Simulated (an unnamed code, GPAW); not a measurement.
# Polarisability and absorbance of two-dimensional HgI2 (model structure), part 2 of 2

A sheet has no bulk dielectric constant, so the results for HgI2 (model structure) are given per area. The cell was made here by substitution or stacking, whether or not such a phase is known. The cell is first relaxed with the unnamed code.

GPAW 26.7.0; DFT, PBE, plane-wave PAW (GPAW data sets), scalar-relativistic, RPA, optical limit.

So far: Starting point; Relaxation.

**3. Ground state**

First the ground state: is it a metal or has it a gap?

This step: DFT, PBE, plane-wave PAW (GPAW data sets), scalar-relativistic, ground state (GPAW 26.7.0).

The cell differs from the one that the last finished run ended in (c 30.469 → 19.422 Å).

Input file gs.py:

```python
from ase import Atoms
from ase.dft.bandgap import bandgap
from gpaw import GPAW, PW, FermiDirac

atoms = Atoms(['Hg', 'I', 'I'],
              cell=[[4.375387554177, 0.000000000000, 0.000000000000],
                    [2.187693777089, 3.789196773320, 0.000000000000],
                    [0.000000000000, 0.000000000000, 19.422143690000]],
              scaled_positions=[[1.000000000000, 1.000000000000, 0.500000000000],
                                [0.666666666667, 0.666666666667, 0.410425972200],
                                [0.333333333333, 0.333333333333, 0.589574027800]],
              pbc=[True, True, False])
atoms.calc = GPAW(mode=PW(400), xc='PBE', kpts={'size': (6, 6, 1), 'gamma': True},
                  occupations=FermiDirac(0.05), maxiter=150, txt='gs.txt')
print('energy (eV)', atoms.get_potential_energy())
print('Fermi level (eV)', atoms.calc.get_fermi_level())
print('valence electrons', atoms.calc.get_number_of_electrons())
print('gap (eV)', bandgap(atoms.calc, output=None)[0])
print('direct gap (eV)', bandgap(atoms.calc, direct=True, output=None)[0])
atoms.calc.write('gs.gpw')
```

Command:

```console
> OMP_NUM_THREADS=1 python gs.py
```

Numbers of over 12 decimals in the logs are rounded to 6 here.

The program printed:

```text
__  _  _
 | _ |_)|_||  |
 |__||  | ||/\| - 26.7.0

Versions:
  Python: 3.12.14
  ASE:    3.29.0
  Numpy:  2.5.5
  Scipy:  1.18.1
  Libxc:  7.0.0

Input parameters:
  mode=PW(ecut=400.0),
  kpts=MonkhorstPack(size=(6, 6, 1), gamma=True),
  maxiter=150,
  occupations=Occupations(name='fermi-dirac', width=0.05, fixmagmom=False),
  xc=XC(name='PBE')

Diagonalizing LCAO Hamiltonian
Converting LCAO to pw mode

       I
                    Hg

              I

Atoms  # Å, Bohr magnetons
|   | symbol |        x |        y |         z |    initial magnetic moments |
| 0 |     Hg | 6.563081 | 3.789197 |  9.711072 | ( 0.0000,  0.0000,  0.0000) |
| 1 |      I | 4.375388 | 2.526131 |  7.971352 | ( 0.0000,  0.0000,  0.0000) |
| 2 |      I | 2.187694 | 1.263066 | 11.450791 | ( 0.0000,  0.0000,  0.0000) |

Unit cell  # Å
| periodic |        x |        y |         z |   lengths |    angles |
|      yes | 4.375388 | 0.000000 |  0.000000 |  4.375388 | 90.000000 |
|      yes | 2.187694 | 3.789197 |  0.000000 |  4.375388 | 90.000000 |
|       no | 0.000000 | 0.000000 | 19.422144 | 19.422144 | 60.000000 |

Number of symmetries: 12
Symmetry operations  # r_c * U_cc + t_c -> r_c
|    | kind |            matrix            |
|  0 |  C2  |  1, 0, 0,  1,-1, 0,  0, 0,-1 |
|  1 |  E   |  1, 0, 0,  0, 1, 0,  0, 0, 1 |
|  2 |  S6  |  1,-1, 0,  1, 0, 0,  0, 0,-1 |
|  3 |  σ   |  1,-1, 0,  0,-1, 0,  0, 0, 1 |
|  4 |  σ   |  0, 1, 0,  1, 0, 0,  0, 0, 1 |
|  5 |  S6  |  0, 1, 0, -1, 1, 0,  0, 0,-1 |
|  6 |  C3  |  0,-1, 0,  1,-1, 0,  0, 0, 1 |
|  7 |  C2  |  0,-1, 0, -1, 0, 0,  0, 0,-1 |
|  8 |  C2  | -1, 1, 0,  0, 1, 0,  0, 0,-1 |
|  9 |  C3  | -1, 1, 0, -1, 0, 0,  0, 0, 1 |
| 10 |  i   | -1, 0, 0,  0,-1, 0,  0, 0,-1 |
| 11 |  σ   | -1, 0, 0, -1, 1, 0,  0, 0, 1 |

BZ-sampling:
  Number of BZ points: 36
  Number of IBZ points: 7

  Monkhorst-Pack size: [6, 6, 1]
  Monkhorst-Pack shift: [0.083333, 0.083333, 0.0]

K-points  # in reciprocal-cell coordinates
|   |                                coordinates |     weight |
| 0 | (  0.00000000,   0.00000000,   0.00000000) | 0.02777778 |
| 1 | (  0.16666667,   0.16666667,   0.00000000) | 0.16666667 |
| 2 | (  0.33333333,  -0.33333333,   0.00000000) | 0.05555556 |
| 3 | (  0.33333333,   0.16666667,   0.00000000) | 0.16666667 |
| 4 | (  0.33333333,   0.33333333,   0.00000000) | 0.16666667 |
| 5 | (  0.50000000,   0.33333333,   0.00000000) | 0.33333333 |
| 6 | (  0.50000000,   0.50000000,   0.00000000) | 0.08333333 |

Plane wave coefficients: 5901
Cutoff: 400.0 eV

Spin-components: 1 (collinear spins)
Bands:           20
Projectors:      16
Spin-degeneracy: 2
Datatype:        complex128

Parallelization:
  kpt:    1
  domain: 1
  band:   1

Density:
  Valence electrons: 32.0
  Components: 1
  Grid points: [21 21 90]
  Charge: 0.0  # |e|

Potential:
  Grid points: [21 21 90]

species:
  Hg:
    name:    Mercury
    id:
    Z:       80.0
    valence: 18
    core:    62
    charge:  0.0  # [|e|]
    compensation charges:
      type: gauss
      rc: 0.41  # [Å]
      lmax: 2
    cutoffs:
      filter: 2.17  # [Å]
      core: 2.06  # [Å]
    projectors
    | kind |    occ | energy [eV] | rcut [Å] |
    |   6s |  2.000 |      -6.783 |    1.307 |
    |   5p |  6.000 |     -66.572 |    1.291 |
    |   6p |  0.000 |      -1.056 |    1.291 |
    |   5d | 10.000 |      -9.891 |    1.302 |
    |    s |        |      20.429 |    1.307 |
    |    d |        |      17.320 |    1.302 |

    Using partial waves for Hg as LCAO basis

  I:
    name:    Iodine
    id:
    Z:       53.0
    valence: 7
    core:    46
    charge:  0.0  # [|e|]
    compensation charges:
      type: gauss
      rc: 0.37  # [Å]
      lmax: 2
    cutoffs:
      filter: 2.06  # [Å]
      core: 2.90  # [Å]
    projectors
    | kind |    occ | energy [eV] | rcut [Å] |
    |   5s |  2.000 |     -17.382 |    1.164 |
    |   5p |  5.000 |      -7.088 |    1.164 |
    |    s |        |       9.829 |    1.164 |
    |    p |        |      20.123 |    1.164 |
    |    d |        |       0.000 |    1.164 |

    Using partial waves for I as LCAO basis

Reference energy: -920237.370060  # eV

eigensolver:
  PPCG
  Converge bands: occupied
  niter=2

density mixing:
  MSR1-Mixer
  Pratt-step length: 0.05
  Maximum mixing coefficient: 0.75
  Old densities: 10
  SVD Regularization: 0.005
  Good broyden scale: 1.0
  Trust region scale: 1.0
  Backstep threshold: 4.0
  History deletion threshold: 6.0
  Fourier metric: weight=20.0, sigma=0.015

occupation numbers:
  Fermi-Dirac:
    width: 0.0500  # eV

poisson solver:
  ecut: 3200.0  # eV

xc functional:
  name: PBE with 2 nearest neighbor stencil

convergence criteria:
- Maximum [total energy] change in last 3 cyles: 0.0005 eV / valence electron
- Maximum integral of absolute [dens]ity change: 0.0001 electrons / valence electron
- Maximum integral of absolute [eigenst]ate change: 4e-08 eV^2 / valence electron
maximum number of iterations: 150

SCF iterations
|iter     |      energy | eigst |  dens |
|iter:   1||   -4.885809 | -0.42 |       |
|iter:   2||   -4.798866 | -1.88 | -1.39 |
|iter:   3||   -4.616489 | -1.51 | -1.44 |
|iter:   4||   -4.635374 | -2.30 | -1.89 |
|iter:   5||   -4.637993 | -2.73 | -2.36 |
|iter:   6||   -4.638353c| -3.57 | -3.12 |
|iter:   7||   -4.638439c| -3.88 | -3.69 |
|iter:   8||   -4.638453c| -4.41 | -4.04c|
|iter:   9||   -4.638454c| -4.77 | -4.23c|
|iter:  10||   -4.638455c| -5.23 | -5.03c|
|iter:  11||   -4.638455c| -5.58 | -5.41c|
|iter:  12||   -4.638455c| -6.02 | -5.99c|
|iter:  13||   -4.638455c| -6.43 | -6.26c|
|iter:  14||   -4.638455c| -6.83 | -6.34c|
|iter:  15||   -4.638455c| -7.61c| -6.57c|

Converged in 15 steps
Energy contributions relative to reference atoms: (reference = -920237.370060)

Energy contributions:
  Kinetic:          28.239587
  Coulomb:         -23.318419
  Zero:             -2.157067
  External:          0.000000
  Xc:               -7.402557
  Entropy:          -0.000000
  Spinorbit:         0.000000
  ----------------------------
  Free energy:      -4.638455
  Extrapolated:     -4.638455

dipole moment: (-7.451693, 12.906845, 0.000172)  # |e|*Ang

Fermi level: -2.354
Eigenvalues  # (at kpt = [0.000, 0.000, 0.000])
| band index |      eig [eV] | occ [0-2] |
|          0 |       -65.397 |     2.000 |
|        ... |               |           |
|          8 |        -8.859 |     2.000 |
|          9 |        -8.859 |     2.000 |
|         10 |        -6.668 |     2.000 |
|         11 |        -4.033 |     2.000 |
|         12 |        -3.631 |     2.000 |
|         13 |        -3.631 |     2.000 |
|         14 |        -3.124 |     2.000 |
|         15 |        -3.124 |     2.000 |
|         16 |        -1.297 |     0.000 |
|         17 |         1.249 |     0.000 |
|         18 |         3.054 |     0.000 |
|         19 |         3.054 |     0.000 |

Gap: 1.516 eV
Transition (v -> c):
  (s=0, k=0, n=15, [0.00, 0.00, 0.00]) -> (s=0, k=6, n=16, [0.50, 0.50, 0.00])
Direct/indirect transitions are different
Direct gap: 1.680 eV
Transition at: (s=0, k=6, n=15, [0.50, 0.50, 0.00])
vacuum-level: 3.100  # V

--- standard output ---
energy (eV) -4.638455
Fermi level (eV) -2.353751
valence electrons 32.0
gap (eV) 1.515860
direct gap (eV) 1.679931
```

Numbers from this step:

```
energy                 : -4.638 eV
Fermi energy           : -2.354 eV
gap on the k-mesh      : 1.516 eV
direct gap on the mesh : 1.680 eV
electrons              : 32
```

There is a gap, 1.52 eV on this mesh (points off the mesh can give less), so no carriers' term is needed.

**4. Bands for the response**

The response needs many more empty bands than the density does.

This step: DFT, PBE, plane-wave PAW (GPAW data sets), scalar-relativistic, bands at fixed density (GPAW 26.7.0).

Input file nscf.py:

```python
from ase.dft.bandgap import bandgap
from gpaw import GPAW, FermiDirac

calc = GPAW('gs.gpw').fixed_density(kpts={'size': (18, 18, 1), 'gamma': True}, nbands=69, convergence={'bands': 63},
                                    occupations=FermiDirac(0.001), txt='nscf.txt')
print('gap (eV)', bandgap(calc, output=None)[0])
print('direct gap (eV)', bandgap(calc, direct=True, output=None)[0])
print('top band over the Fermi level (eV)', min(calc.get_eigenvalues(kpt=k)[62] for k in range(len(calc.get_ibz_k_points()))) - calc.get_fermi_level())
calc.write('full.gpw', mode='all')
```

Command:

```console
> OMP_NUM_THREADS=1 python nscf.py
```

The program printed:

```text
Diagonalizing LCAO Hamiltonian
Converting LCAO to pw mode
convergence criteria:
- Maximum integral of absolute [eigenst]ate change: 4e-08 eV^2 / valence electron
maximum number of iterations: 150

SCF iterations
|iter     |      energy | eigst |  dens |
|iter:   1||             | +3.47 |       |
|iter:   2||             | +2.09 |       |
|iter:   3||             | +1.07 |       |
|iter:   4||             | -0.08 |       |
|iter:   5||             | -0.92 |       |
|iter:   6||             | -1.50 |       |
|iter:   7||             | -2.08 |       |
|iter:   8||             | -2.67 |       |
|iter:   9||             | -3.26 |       |
|iter:  10||             | -3.85 |       |
|iter:  11||             | -4.42 |       |
|iter:  12||             | -4.95 |       |
|iter:  13||             | -5.37 |       |
|iter:  14||             | -5.80 |       |
|iter:  15||             | -6.13 |       |
|iter:  16||             | -6.42 |       |
|iter:  17||             | -6.71 |       |
|iter:  18||             | -6.97 |       |
|iter:  19||             | -7.20 |       |
|iter:  20||             | -7.42c|       |
SCF steps: 20
  __  _  _
 | _ |_)|_||  |
 |__||  | ||/\| - 26.7.0

Versions:
  Python: 3.12.14
  ASE:    3.29.0
  Numpy:  2.5.5
  Scipy:  1.18.1
  Libxc:  7.0.0

Input parameters:
  mode=PW(ecut=400.0),
  convergence={'bands': 63},
  gpts=array([21, 21, 90]),
  kpts=MonkhorstPack(size=(18, 18, 1), gamma=True),
  maxiter=150,
  nbands=69,
  occupations=Occupations(name='fermi-dirac', width=0.001, fixmagmom=False),
  parallel={},
  xc=XC(name='PBE')

--- standard output ---
gap (eV) 1.515860
direct gap (eV) 1.679931
top band over the Fermi level (eV) 17.022266
```

**5. Dielectric function, RPA**

Local fields let the induced charge screen the field inside the cell, which as a rule lowers ε, most along directions where the density is uneven.

This step: DFT, PBE, plane-wave PAW (GPAW data sets), scalar-relativistic, RPA, optical limit (GPAW 26.7.0).

Input file df.py:

```python
from gpaw.response.df import DielectricFunction

df = DielectricFunction('full.gpw', frequencies={'type': 'nonlinear', 'domega0': 0.03, 'omega2': 8},
                        ecut=50,
                        eta=0.1,
                        nbands=63,
                        truncation='2D',
                        txt='df.txt')
for direction in ['x', 'z']:
    df.get_polarizability(xc='RPA', direction=direction, filename=f'df_{direction}.csv')
```

Command:

```console
> OMP_NUM_THREADS=1 python df.py
```

The program printed:

```text
Using integrator: PointIntegrator
NonLinearFrequencyDescriptor(from 0.000 to 82.780 eV, 523 points)
Nonperiodic BCs:  [False False  True]
Using integrator: PointIntegrator
NonLinearFrequencyDescriptor(from 0.000 to 82.780 eV, 523 points)
Nonperiodic BCs:  [False False  True]

Calculating chi0 body with:
    Ground state adapter containing:
    Number of spins: 1
    Number of kpoints: 324
    Number of irreducible kpoints: 37
    Number of completely occupied states: 16
    Number of partially occupied states: 16

    Linear response parametrization:
    q_c: [0.0, 0.0, 0.0]
    Number of frequency points: 523
    Planewave cutoff: 50.0
    Number of bands: 63
    Number of planewaves: 269
    Broadening (eta): 0.1

Integrating chi0 body.

Symmetries of q_c:
    Direct symmetries (Uq -> q): 12
    Indirect symmetries (TUq -> q): 0
In total 12 allowed symmetries.

37 groups of equivalent kpoints. 88.580247% reduction.

Integral kind: spectral function

Calculating chi0 optical extensions with:
    Ground state adapter containing:
    Number of spins: 1
    Number of kpoints: 324
    Number of irreducible kpoints: 37
    Number of completely occupied states: 16
    Number of partially occupied states: 16

    Linear response parametrization:
    Number of frequency points: 523
    Planewave cutoff: 50.0
    Number of bands: 63
    Number of planewaves: 269
    Broadening (eta): 0.1
Integrating chi0 head and wings.

Symmetries of q_c:
    Direct symmetries (Uq -> q): 12
    Indirect symmetries (TUq -> q): 0
In total 12 allowed symmetries.

37 groups of equivalent kpoints. 88.580247% reduction.

Integral kind: spectral function wings
```

This step gave:

```
static polarisability along x : 2.864 Å
strongest absorbance peak     : 5.268 eV
peak absorbance               : 13.37 %
```

Some rows of df_x.csv (energy; Re and Im without local fields; Re and Im with them):

```text
0.000000, 3.371477, 0.000000, 2.863698, 0.000000
0.460735, 3.422165, 0.022631, 2.905655, 0.018731
0.943989, 3.602001, 0.054676, 3.054486, 0.045256
1.451455, 4.020970, 0.123741, 3.401932, 0.103168
1.984998, 5.020067, 0.548064, 4.209205, 0.483272
2.546682, 5.614937, 3.228966, 4.610055, 2.657690
3.138794, 1.199443, 7.707455, 2.354754, 6.216807
3.763875, 0.488477, 2.976150, 0.551520, 2.801393
4.424758, 0.458969, 1.992940, 0.158993, 2.867120
5.124608, 2.855930, 4.716938, 2.389303, 3.789080
5.866977, 0.167399, 2.327468, -0.319140, 2.005906
6.655862, -0.924757, 3.641651, -0.332622, 2.907063
7.495775, -1.064034, 1.966490, -1.017818, 1.812981
8.391833, -0.510139, 2.489631, -0.180974, 1.523041
9.349861, -1.049528, 1.451235, -0.703001, 1.143520
10.376517, -1.003423, 1.147689, -0.560686, 0.985948
11.479449, -0.782891, 0.803611, -0.574685, 0.726612
12.667487, -0.849713, 0.674114, -0.559865, 0.671747
13.950874, -0.772422, 0.467698, -0.425852, 0.489392
15.341572, -0.596722, 0.333567, -0.397354, 0.400147
16.853625, -0.552188, 0.337888, -0.306707, 0.408330
```

The absorbance of the free sheet, E ∥ x has structure finer than the step of the table below, so its rows give means over 0.5 eV, whole bins alone (the curve runs from 0 to 17.0 eV). Peaks (eV: height): 3.10: 11.1, 4.38: 7.89, 5.27: 13.4, 5.66: 9.38, 6.66: 10.9, 8.58: 8.39.

Values under the direct gap are tails of Lorentzian lines. Table of absorbance of the free sheet, E ∥ x by photon energy; means over each step:

photon energy (eV), absorbance of the free sheet, E ∥ x (%) and a bar:
```
      0.5        0.0 
      1.0        0.0 
      1.5        0.1 
      2.0        0.7 ##
      2.5        3.5 ##########
      3.0        8.0 ########################
      3.5        7.7 #######################
      4.0        6.0 ##################
      4.5        5.8 #################
      5.0        7.7 #######################
      5.5        9.6 ############################
      6.0        7.0 #####################
      6.5       10.2 ##############################
      7.0        9.3 ###########################
      7.5        7.9 #######################
      8.0        5.8 #################
      8.5        7.8 #######################
      9.0        7.3 #####################
      9.5        5.9 #################
     10.0        5.8 #################
     10.5        5.9 ##################
     11.0        5.5 ################
     11.5        5.0 ###############
     12.0        5.0 ###############
     12.5        5.3 ################
     13.0        4.6 ##############
     13.5        4.1 ############
     14.0        4.3 #############
     14.5        4.1 ############
     15.0        3.8 ###########
     15.5        3.7 ###########
     16.0        3.5 ##########
     16.5        3.6 ##########
```

The Im polarisability per area has structure finer than the step of the table below, so its rows give means over 0.5 eV, whole bins alone (the curve runs from 0 to 17.0 eV). Peaks (eV: height): E ∥ x 3.10: 6.36, 4.38: 3.08, 5.27: 4.63, 6.60: 2.93; E ∥ z 12.18: 0.547, 15.34: 0.769.

Values under the direct gap are tails of Lorentzian lines. Table of Im polarisability per area by photon energy; means over each step:

```
photon energy (eV)  E ∥ x (Å)  E ∥ z (Å)
               0.5     0.0208     3.0e-4
               1.0     0.0506     6.4e-4
               1.5      0.125    0.00106
               2.0      0.546    0.00184
               2.5       2.28    0.00416
               3.0       4.56     0.0140
               3.5       3.78     0.0279
               4.0       2.49     0.0375
               4.5       2.17     0.0299
               5.0       2.64     0.0387
               5.5       3.07     0.0321
               6.0       1.99     0.0614
               6.5       2.74     0.0757
               7.0       2.31     0.0991
               7.5       1.82      0.125
               8.0       1.20      0.218
               8.5       1.58      0.233
               9.0       1.37      0.225
               9.5       1.04      0.196
              10.0      0.973      0.221
              10.5      0.946      0.282
              11.0      0.839      0.338
              11.5      0.724      0.412
              12.0      0.694      0.516
              12.5      0.703      0.491
              13.0      0.581      0.412
              13.5      0.499      0.484
              14.0      0.506      0.471
              14.5      0.469      0.506
              15.0      0.414      0.611
              15.5      0.387      0.749
              16.0      0.354      0.687
              16.5      0.351      0.669
```

The Re polarisability per area by photon energy:

| photon energy (eV) | E ∥ x (Å) | E ∥ z (Å) |
| --- | --- | --- |
| 0.0 | 2.86 | 0.421 |
| 0.5 | 2.91 | 0.422 |
| 1.0 | 3.08 | 0.424 |
| 1.5 | 3.45 | 0.428 |
| 2.0 | 4.24 | 0.435 |
| 2.5 | 4.78 | 0.445 |
| 3.0 | 5.05 | 0.457 |
| 3.5 | 0.266 | 0.469 |
| 4.0 | 0.768 | 0.444 |
| 4.5 | 0.0148 | 0.483 |
| 5.0 | 2.55 | 0.450 |
| 5.5 | -0.0561 | 0.514 |
| 6.0 | 0.193 | 0.517 |
| 6.5 | 0.208 | 0.545 |
| 7.0 | -0.278 | 0.549 |
| 7.5 | -1.02 | 0.582 |
| 8.0 | -0.433 | 0.628 |
| 8.5 | -0.324 | 0.529 |
| 9.0 | -0.782 | 0.501 |
| 9.5 | -0.749 | 0.550 |
| 10.0 | -0.492 | 0.571 |
| 10.5 | -0.606 | 0.616 |
| 11.0 | -0.574 | 0.588 |
| 11.5 | -0.570 | 0.654 |
| 12.0 | -0.452 | 0.530 |
| 12.5 | -0.523 | 0.424 |
| 13.0 | -0.539 | 0.446 |
| 13.5 | -0.473 | 0.482 |
| 14.0 | -0.418 | 0.444 |
| 14.5 | -0.485 | 0.491 |
| 15.0 | -0.416 | 0.526 |
| 15.5 | -0.399 | 0.347 |
| 16.0 | -0.372 | 0.240 |
| 16.5 | -0.284 | 0.221 |

**6. What came out**

| Quantity | Value |
| --- | --- |
| static polarisability along x | 2.86 Å |
| strongest absorbance peak | 5.27 eV |
| peak absorbance | 13.4 % |

What this shows: At this level (PBE, RPA) the HgI2 sheet has a static in-plane polarisability of 2.86 Å and absorbs 1.6 % of green light at normal incidence. In the base run the highest peak of the absorbance is 13.4 % of normally incident light, at 5.27 eV (E ∥ x, up to 17 eV). On the mesh the gap is 1.52 eV and the least direct gap 1.68 eV, so on this mesh the band edges lie at different points. Excitons and phonon-assisted transitions are missing; PBE gaps are as a rule too small, which pulls the onset down and the polarisability up, while the missing spin-orbit coupling works the other way with such heavy atoms. Spin-orbit coupling is left out although heavy atoms are present. The sum runs over mesh points, so small or evenly spaced maxima can still be ripples of the mesh. The curves end at 17 eV, about where the summed bands run out. GPAW gives the polarisability directly, with the Coulomb interaction cut off across the sheet. In this version of GPAW the matrix elements of the optical limit are incomplete, which can lower ε − 1 by up to a tenth where first-row anions or d states rule, and shift it by more in d metals. Besides steps told in other documents, this task had 1 step that the program refused or didn't finish; those not told in a step above aren't shown.

[Machine, clock and banner lines and Python warnings are left out of the logs.]

[Logs are printed without paths, hosts, clocks, repeated set-up lines and the standing remarks that a program may print on its own settings, such as how far it seeks lower states.]

[Hosts, paths, dates, database ids (printed as entryN), source tags and the programs' standing remarks are cut or masked in the printed files.]
